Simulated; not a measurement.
# Bands by layer and vacuum level of the (001) face of hcp Re (6-atom slab), part 2 of 2

Wanted: the bands by layer, the work function or ionisation potential, and valence spectra of the (001) face of hcp Re (6-atom slab). Spin–orbit coupling is left out of the bands unless a step names it.

DFT, PBEsol, plane-wave PAW, default files, scalar-relativistic.

So far, work function, upper face (eV): step 2 (relaxing the atoms) 5.00.

### 3. Layer-resolved bands, DOS and potential (continued)

Regions along c: top from 14.8 to 22.1 Å, middle from 10.3 to 14.8 Å.

States with weight above 0.08 nearest the zero at K of the zone, within the window kept, -7.9 to 1.1 eV (levels that the program groups as degenerate share a row):

```csv
E (eV),"weight, total","weight, top","weight, middle"
-3.47,1.00,0.34,0.33
-3.30,1.00,0.16,0.68
-2.15,2.00,0.47,1.06
-2.03,2.00,0.48,1.04
-1.58,1.00,0.47,0.05
-1.55,1.00,0.48,0.04
-1.54,2.00,1.00,0.01
-0.09,1.00,0.15,0.71
-0.06,1.00,0.33,0.33
0.71,1.00,0.32,0.36
```

States with weight above 0.08 nearest the zero at Γ of the zone, within the window kept, -7.9 to 1.1 eV (levels that the program groups as degenerate share a row):

```csv
E (eV),"weight, total","weight, top","weight, middle"
-1.69,2.00,0.29,1.42
-1.50,1.00,0.49,0.02
-1.48,1.00,0.41,0.17
-1.43,2.00,0.76,0.48
-1.20,1.00,0.30,0.40
-1.10,2.00,0.77,0.47
-0.86,2.00,0.41,1.17
0.30,1.00,0.46,0.07
0.59,2.00,0.50,0.99
0.81,1.00,0.39,0.22
```

States with weight above 0.08 nearest the zero at M of the zone, within the window kept, -7.9 to 1.1 eV (levels that the program groups as degenerate share a row):

| E (eV) | weight, total | weight, top | weight, middle |
| --- | --- | --- | --- |
| -3.73 | 1.00 | 0.22 | 0.57 |
| -3.03 | 1.00 | 0.40 | 0.21 |
| -1.85 | 1.00 | 0.38 | 0.25 |
| -1.75 | 1.00 | 0.28 | 0.44 |
| -1.32 | 1.00 | 0.45 | 0.10 |
| -0.78 | 1.00 | 0.40 | 0.20 |
| -0.59 | 1.00 | 0.21 | 0.57 |
| -0.25 | 1.00 | 0.26 | 0.48 |
| -0.13 | 1.00 | 0.34 | 0.33 |
| 0.34 | 1.00 | 0.33 | 0.34 |

The largest force component on a free atom is 0.027 eV/Å, so the atoms are at rest for these settings too. At the Fermi level the DOS is 4.18 states/eV a cell, and on the broadened curves Re 5d holds 85 % of the total there.

### 4. Core holes

System of this step: Re. The cell holds 24 atoms: 24 Re. Its edges and angles: a = 5.522 Å, b = 5.522 Å, c = 25.145 Å, α = 90.0°, β = 90.0°, γ = 120.0°. It derives from Re. How the cell was made: stoichiometric; both faces alike. Regions: L1, 4 atoms (4 Re); L2, 4 atoms (4 Re); L3, 4 atoms (4 Re); mid, 4 atoms (4 Re); rest, 8 atoms (8 Re). Vacuum lies along c.

Core levels are what XPS measures. Each chosen atom gets a core hole in a self-consistent pass of its own, in a cell repeated 2×2×1 to part the hole from its images.

input.yaml

```yaml
crystal:
  lattice:
    - [5.5216, 0.0, 0.0]
    - [-2.7608, 4.7818458696, 0.0]
    - [0.0, 0.0, 25.1455]
  atoms:
    - { symbol: Re_h, position: [0.1666666667, 0.3333333333, 0.7178617593] }
    - { symbol: Re, position: [0.1666666667, 0.8333333333, 0.7178617593] }
    - { symbol: Re, position: [0.6666666667, 0.3333333333, 0.7178617593] }
    - { symbol: Re, position: [0.6666666667, 0.8333333333, 0.7178617593] }
    - { symbol: Re_h, position: [0.3333333333, 0.1666666667, 0.6350103036] }
    - { symbol: Re, position: [0.3333333333, 0.6666666667, 0.6350103036] }
    - { symbol: Re, position: [0.8333333333, 0.1666666667, 0.6350103036] }
    - { symbol: Re, position: [0.8333333333, 0.6666666667, 0.6350103036] }
    - { symbol: Re_h, position: [0.1666666667, 0.3333333333, 0.544324034] }
    - { symbol: Re, position: [0.1666666667, 0.8333333333, 0.544324034] }
    - { symbol: Re, position: [0.6666666667, 0.3333333333, 0.544324034] }
    - { symbol: Re, position: [0.6666666667, 0.8333333333, 0.544324034] }
    - { symbol: Re_h, position: [0.3333333333, 0.1666666667, 0.455675966] }
    - { symbol: Re, position: [0.3333333333, 0.6666666667, 0.455675966] }
    - { symbol: Re, position: [0.8333333333, 0.1666666667, 0.455675966] }
    - { symbol: Re, position: [0.8333333333, 0.6666666667, 0.455675966] }
    - { symbol: Re, position: [0.1666666667, 0.3333333333, 0.3649896964] }
    - { symbol: Re, position: [0.1666666667, 0.8333333333, 0.3649896964] }
    - { symbol: Re, position: [0.6666666667, 0.3333333333, 0.3649896964] }
    - { symbol: Re, position: [0.6666666667, 0.8333333333, 0.3649896964] }
    - { symbol: Re, position: [0.3333333333, 0.1666666667, 0.2821382407] }
    - { symbol: Re, position: [0.3333333333, 0.6666666667, 0.2821382407] }
    - { symbol: Re, position: [0.8333333333, 0.1666666667, 0.2821382407] }
    - { symbol: Re, position: [0.8333333333, 0.6666666667, 0.2821382407] }
kpoints:
  mp_grid: { grid: [12, 12, 1] }
scf:
  occupations: { method: fermi_dirac, width: 0.05 }
  n_extra_bands: 8
hamiltonian:
  xc: pbesol
  pseudopotentials: { kind: paw }
output:
  forces: true
  write_potential: true
  volumetric_format: []
  core_levels:
    shells: { Re_h: "4f" }
    counted_from: fermi_level
    add_spin: always
```

Started as:

```console
dft run input.yaml --threads 4 --pin off --max-ram 8192MiB --backend cpu --events-out ev --progress --plain --runs-dir out
```

The job ended after 30 min (4 threads of Intel Xeon at 2.80GHz (Skylake/Cascade Lake), shared host; peak memory 7.2 GiB).

The run was cut off at the time limit after its SCF loop had closed; no result of it is taken.

### 5. Results

| Quantity | Value |
| --- | --- |
| work function | 5.01 eV |
| states held at the top | -1.50 eV at Γ (49 % on each face); -1.54 eV at K (50 % on each face); -1.55 eV at K (48 % on each face); -1.58 eV at K (48 % on each face) |
| Re 5d centre of the filled part above −10 eV, from the plotted curve, layer 1 | -2.51 eV |
| Re 5d centre of the filled part above −10 eV, from the plotted curve, layer 3 | -2.88 eV |
| Re 5d centre of the filled part above −10 eV, from the plotted curve, middle | -2.88 eV |

**Reading.** The Fermi level of the (001) face of hcp Re (6-atom slab) lies 5.01 eV below the vacuum. 5 levels of weight over 0.3 between −3.0 and 1.1 eV at the labelled points keep to the outer layers (over 36 % in the top region, under 6 % in the middle), as surface states do (in so thin a slab a quantum-well level with a node in the middle can look the same); of these the nearest to the zero is at -1.50 eV (Γ). At 21.2 eV the valence spectrum has its highest listed peaks within 10.8 eV at 1.2 eV (Re 5d), 3.6 eV (Re 5d) and 5.1 eV (Re 5d). At 1486.7 eV the valence spectrum has its highest listed peaks within 11 eV at 1.2 eV (Re 5d), 3.6 eV (Re 5d) and 5.1 eV (Re 5d). The shell named is the one with most of the intensity, cross sections included, not always the one with most states there. Small or evenly spaced maxima in the DOS and spectra can be ripples of the k-mesh or the slab's few quantum-well levels. Spin–orbit coupling is left out, which matters for the heavy atoms here. The slab's own atoms span 11.0 Å, so bulk bands appear as a few quantum-well levels, and states of the two faces can mix.

[Logs are printed without paths, hosts, clocks, repeated set-up lines and the standing remarks that a program may print on its own settings, such as how far it seeks lower states.]

[Hosts, paths, dates, database ids (printed as entryN), source tags and the programs' standing remarks are cut or masked in the printed files.]

[Maps of the electrostatic potential energy from the program leave out the sawtooth potential of an applied field or a dipole correction, so their vacuum need not be flat; work functions include it.]
